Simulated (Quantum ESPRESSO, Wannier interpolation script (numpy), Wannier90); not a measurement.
# Mo: Hall response under strain, part 2 of 2

Aim: follow the Hall conductivities of Mo as the cell is strained.

Quantum ESPRESSO and Wannier90; PBE, plane waves, spinors with spin–orbit coupling; Wannier interpolation.

So far. Step 6 (Interpolation on dense meshes): On the meshes from coarse to fine the spin Hall component z:xy at 300 K reads -260, -262 and -263 (hbar/e) S/cm. The last step changes it by under 1 %, so at the Fermi energy the sum has settled for this model. Step 7 (Self-consistent run, Quantum ESPRESSO): The run, held to time reversal, converged; its Fermi energy lies at 23.77 eV on this program's zero.

## Step 9: Berry-phase sums

Level of this step: Wannier interpolation of PBE plane-wave DFT on spinors with spin-orbit coupling, PseudoDojo norm-conserving fully relativistic potentials; rigid bands, intrinsic parts (Wannier interpolation script (numpy)).

The same sums are made on Wannier90's model.

The input, berry.in:

```
seed = w
model = wannier90
reduce_mesh = true
fermi_energy = 23.76700
temperature = 300
threads = 4
electrons = 6
meshes = 48 48 48  96 96 96  144 144 144
outer_window = 15.93 66.18
frozen_window = 15.93 26.77
broadening = 0.05
```

On the command line:

```sh
> python berry.py berry.in
```

The program printed:

```text
Wannier interpolation of Berry-phase quantities

 bands 38, functions 18, k-points 216 (6 6 6), neighbours 12
 states in the outer window: 30 to 36; frozen: 4 to 12
 subspace: Omega_I = 16.2405 A^2 [...]; least singular value of the projections 4.01e-02; [...]; share on the trial orbitals 0.9787
 total spread 27.4463 A^2
   n      centre (A)                     spread (A^2)
   1    0.0000    0.0000    0.0000     2.1981
   2    0.0000    0.0000    0.0000     2.1981
   3    0.0000    0.0000    0.0000     2.2680
   4    0.0000    0.0000    0.0000     2.2680
   5    0.0000    0.0000    0.0000     2.2680
   6    0.0000    0.0000    0.0000     2.2680
[...]
sums are averaged over 96 operations of the point group (48 with time reversal)
 Fermi level of the model for 6 electrons at 300 K: 23.6736 eV (-93 meV from the typed one)
 model ready after 4 s

 anomalous Hall conductivity at the Fermi level (S/cm)
   mesh            T = 0: yz          zx          xy    |  T: yz          zx          xy       seconds   points summed
   48   48   48          0.0         0.0         0.0  |         0.0         0.0         0.0      14.9    110592
   96   96   96          0.0         0.0         0.0  |         0.0         0.0         0.0       4.4     31320
  144  144  144          0.0         0.0         0.0  |         0.0         0.0         0.0      12.1     89208
 mesh 48 48 48: spin Hall z:xy x:yz y:zx    -259.0    -259.0    -259.0; orbital    5526.9    5526.9    5526.9; Nernst   0.000   0.000   0.000
 mesh 96 96 96: spin Hall z:xy x:yz y:zx    -255.9    -255.9    -255.9; orbital    5527.6    5527.6    5527.6; Nernst   0.000   0.000   0.000
 mesh 144 144 144: spin Hall z:xy x:yz y:zx    -256.3    -256.3    -256.3; orbital    5527.4    5527.4    5527.4; Nernst   0.000   0.000   0.000
 largest part removed by the averaging on the shifted mesh 48 48 48 (noise of model and mesh): ahc 0, shc 11, ohc 13

 at the Fermi level, T = 300 K: states below 6.000, density of states 0.552 /eV a cell
[...]
plasma energies xx yy zz (eV):    9.346    9.346    9.346
[...]
spin Hall conductivity ((hbar/e) S/cm); rows current, columns field
   x         0.0        0.0        0.0
             0.0        0.0     -256.3
             0.0      256.3        0.0
   y         0.0        0.0      256.3
             0.0        0.0        0.0
          -256.3        0.0        0.0
   z         0.0     -256.3        0.0
           256.3        0.0        0.0
             0.0        0.0        0.0
 orbital (atom-centred) Hall conductivity ((hbar/e) S/cm); rows current, columns field
   x         0.0        0.0        0.0
             0.0        0.0     5527.4
             0.0    -5527.4        0.0
   y         0.0        0.0    -5527.4
             0.0        0.0        0.0
          5527.4        0.0        0.0
   z         0.0     5527.4        0.0
         -5527.4        0.0        0.0
             0.0        0.0        0.0
[...]
done after 35 s
```

Wall time 36 s (4 threads of Arm Neoverse V2, shared host); peak memory 0.34 GiB.

Counting electrons on the dense mesh moves the Fermi energy by -93 meV from the typed one; the mesh and smearing of the self-consistent run and the miss of the model all enter. All sums of the script use the moved value.

The model follows the run's bands within 1.5 eV of the Fermi energy to 15 meV r.m.s. and 51 meV at worst, inside the 50 and 400 meV that were set as limits.

On the meshes from coarse to fine the spin Hall component z:xy at 300 K reads -259, -256 and -256 (hbar/e) S/cm. The last step changes it by under 1 %, so at the Fermi energy the sum has settled for this model.

## Step 10: The other members

The remaining members follow the same steps, on meshes that follow the cell. Their meshes and the values on the three meshes of the zone sum are listed; a run whose values don't stand shows the reason.

```csv
run,SCF mesh,Wannier mesh,finest sum,spin Hall value on the three meshes
volume strain -0.060,10×10×10,6×6×6,144×144×144,"-260, -257, -258"
volume strain -0.040,9×9×9,6×6×6,144×144×144,"-257, -258, -258"
volume strain -0.020,9×9×9,6×6×6,144×144×144,"-258, -259, -261"
volume strain +0.020,9×9×9,6×6×6,138×138×138,"-264, -266, -266"
volume strain +0.040,9×9×9,6×6×6,138×138×138,"-267, -269, -269"
volume strain +0.060,9×9×9,6×6×6,138×138×138,"-270, -271, -272"
volume strain +0.080,9×9×9,6×6×6,138×138×138,"-273, -274, -274"
```

## Step 11: The runs together

```csv
run,spin Hall conductivity ((hbar/e) S/cm),"miss along the path near the Fermi energy, r.m.s. (eV)"
unstrained,-263,0.0094
volume strain -0.080,-256,0.015
volume strain -0.060,-258,0.014
volume strain -0.040,-258,0.0109
volume strain -0.020,-261,0.01
volume strain +0.020,-266,0.009
volume strain +0.040,-269,0.0089
volume strain +0.060,-272,0.0091
volume strain +0.080,-274,0.009
```

The runs together, line z:xy. Spin Hall conductivity, z:xy against shift of the Fermi energy, zero at the neutral filling; values in (hbar/e) S/cm:

```csv
shift of the Fermi energy (eV),unstrained,volume strain -0.080,volume strain -0.060,volume strain -0.040,volume strain -0.020,volume strain +0.020
-1.4,-357,-363,-336,-329,-334,-364
-1.2,-383,-396,-407,-411,-401,-364
-1.0,-404,-358,-369,-380,-392,-417
-0.8,-364,-332,-339,-348,-356,-373
-0.6,-336,-302,-311,-320,-328,-343
-0.4,-299,-278,-283,-287,-293,-306
-0.2,-277,-265,-268,-270,-274,-281
0.0,-263,-256,-258,-258,-261,-266
0.2,-249,-247,-248,-247,-248,-252
0.4,-230,-233,-233,-230,-230,-230
0.6,-216,-224,-223,-218,-217,-215
0.8,-206,-216,-214,-210,-208,-204
1.0,-190,-210,-206,-196,-192,-183
1.2,-179,-190,-187,-188,-187,-171
1.4,93.2,-99.7,-67.6,-14.6,41.5,147
```

The three components z:xy, x:yz and y:zx, in (ħ/e) S/cm:

```csv
run,z:xy,x:yz,y:zx
unstrained,-263,-263,-263
volume strain -0.080,-256,-256,-256
volume strain -0.060,-258,-258,-258
volume strain -0.040,-258,-258,-258
volume strain -0.020,-261,-261,-261
volume strain +0.020,-266,-266,-266
volume strain +0.040,-269,-269,-269
volume strain +0.060,-272,-272,-272
volume strain +0.080,-274,-274,-274
```

## Step 12: A fit, tried on a run left out

If no state crosses the Fermi energy abruptly, the value should move smoothly with the strain ε, and a parabola σ = c0 + c1 ε + c2 ε² should hold the slope and its change. Runs flagged as in doubt, or whose last mesh step exceeds 10 %, are not used. The run “volume strain -0.060” is left out of the fit.

```csv
ε,computed ((hbar/e) S/cm),fit,residual
-0.080,-256,-256,0
-0.040,-258,-259,1
-0.020,-261,-261,0
0.000,-263,-263,0
0.020,-266,-266,0
0.040,-269,-268,-1
0.060,-272,-271,-1
0.080,-274,-275,1
```

Least squares gives c0 = -263.2, c1 = -119.7 and c2 = -294.1 (hbar/e) S/cm, with an r.m.s. residual of 0.52. At ε = -0.060 the fit gives (-263.2) + (-119.7) × (-0.060) + (-294.1) × (-0.060)² = -257, and the run left out has -258.

## Step 13: What came out

| Property | Result |
| --- | --- |
| spin Hall conductivity z:xy, unstrained | -263 (hbar/e) S/cm |
| spin Hall conductivity z:xy, volume strain -0.080 | -256 (hbar/e) S/cm |
| spin Hall conductivity z:xy, volume strain -0.060 | -258 (hbar/e) S/cm |
| spin Hall conductivity z:xy, volume strain -0.040 | -258 (hbar/e) S/cm |
| spin Hall conductivity z:xy, volume strain -0.020 | -261 (hbar/e) S/cm |
| spin Hall conductivity z:xy, volume strain +0.020 | -266 (hbar/e) S/cm |
| spin Hall conductivity z:xy, volume strain +0.040 | -269 (hbar/e) S/cm |
| spin Hall conductivity z:xy, volume strain +0.060 | -272 (hbar/e) S/cm |
| spin Hall conductivity z:xy, volume strain +0.080 | -274 (hbar/e) S/cm |

**Reading.** The three components, equal by symmetry, span -274 to -256 (ħ/e) S/cm over the 9 runs whose values stand. The fit misses the run left out by 1 (hbar/e) S/cm, against a spread of 18 over the series. All runs share the errors of the recipe, which such a test can't show. Only the intrinsic part is computed; wherever there are carriers, scattering adds side-jump and skew parts of either sign.

[Logs and program files are shortened in this print: banners, set-up blocks, solver, clock and traceback lines can be left out without a mark of their own.]

[Logs are printed without paths, hosts, clocks, repeated set-up lines and the standing remarks that a program may print on its own settings, such as how far it seeks lower states.]

[Hosts, paths, dates, database ids (printed as entryN), source tags and the programs' standing remarks are cut or masked in the printed files.]

[Where a cell is said to come from a database of computed structures, the database is the Materials Project.]

[Lattice constants of own cells that a recipe calls measured were typed without a cited source.]

[This study's Quantum ESPRESSO runs used version 7.5.]
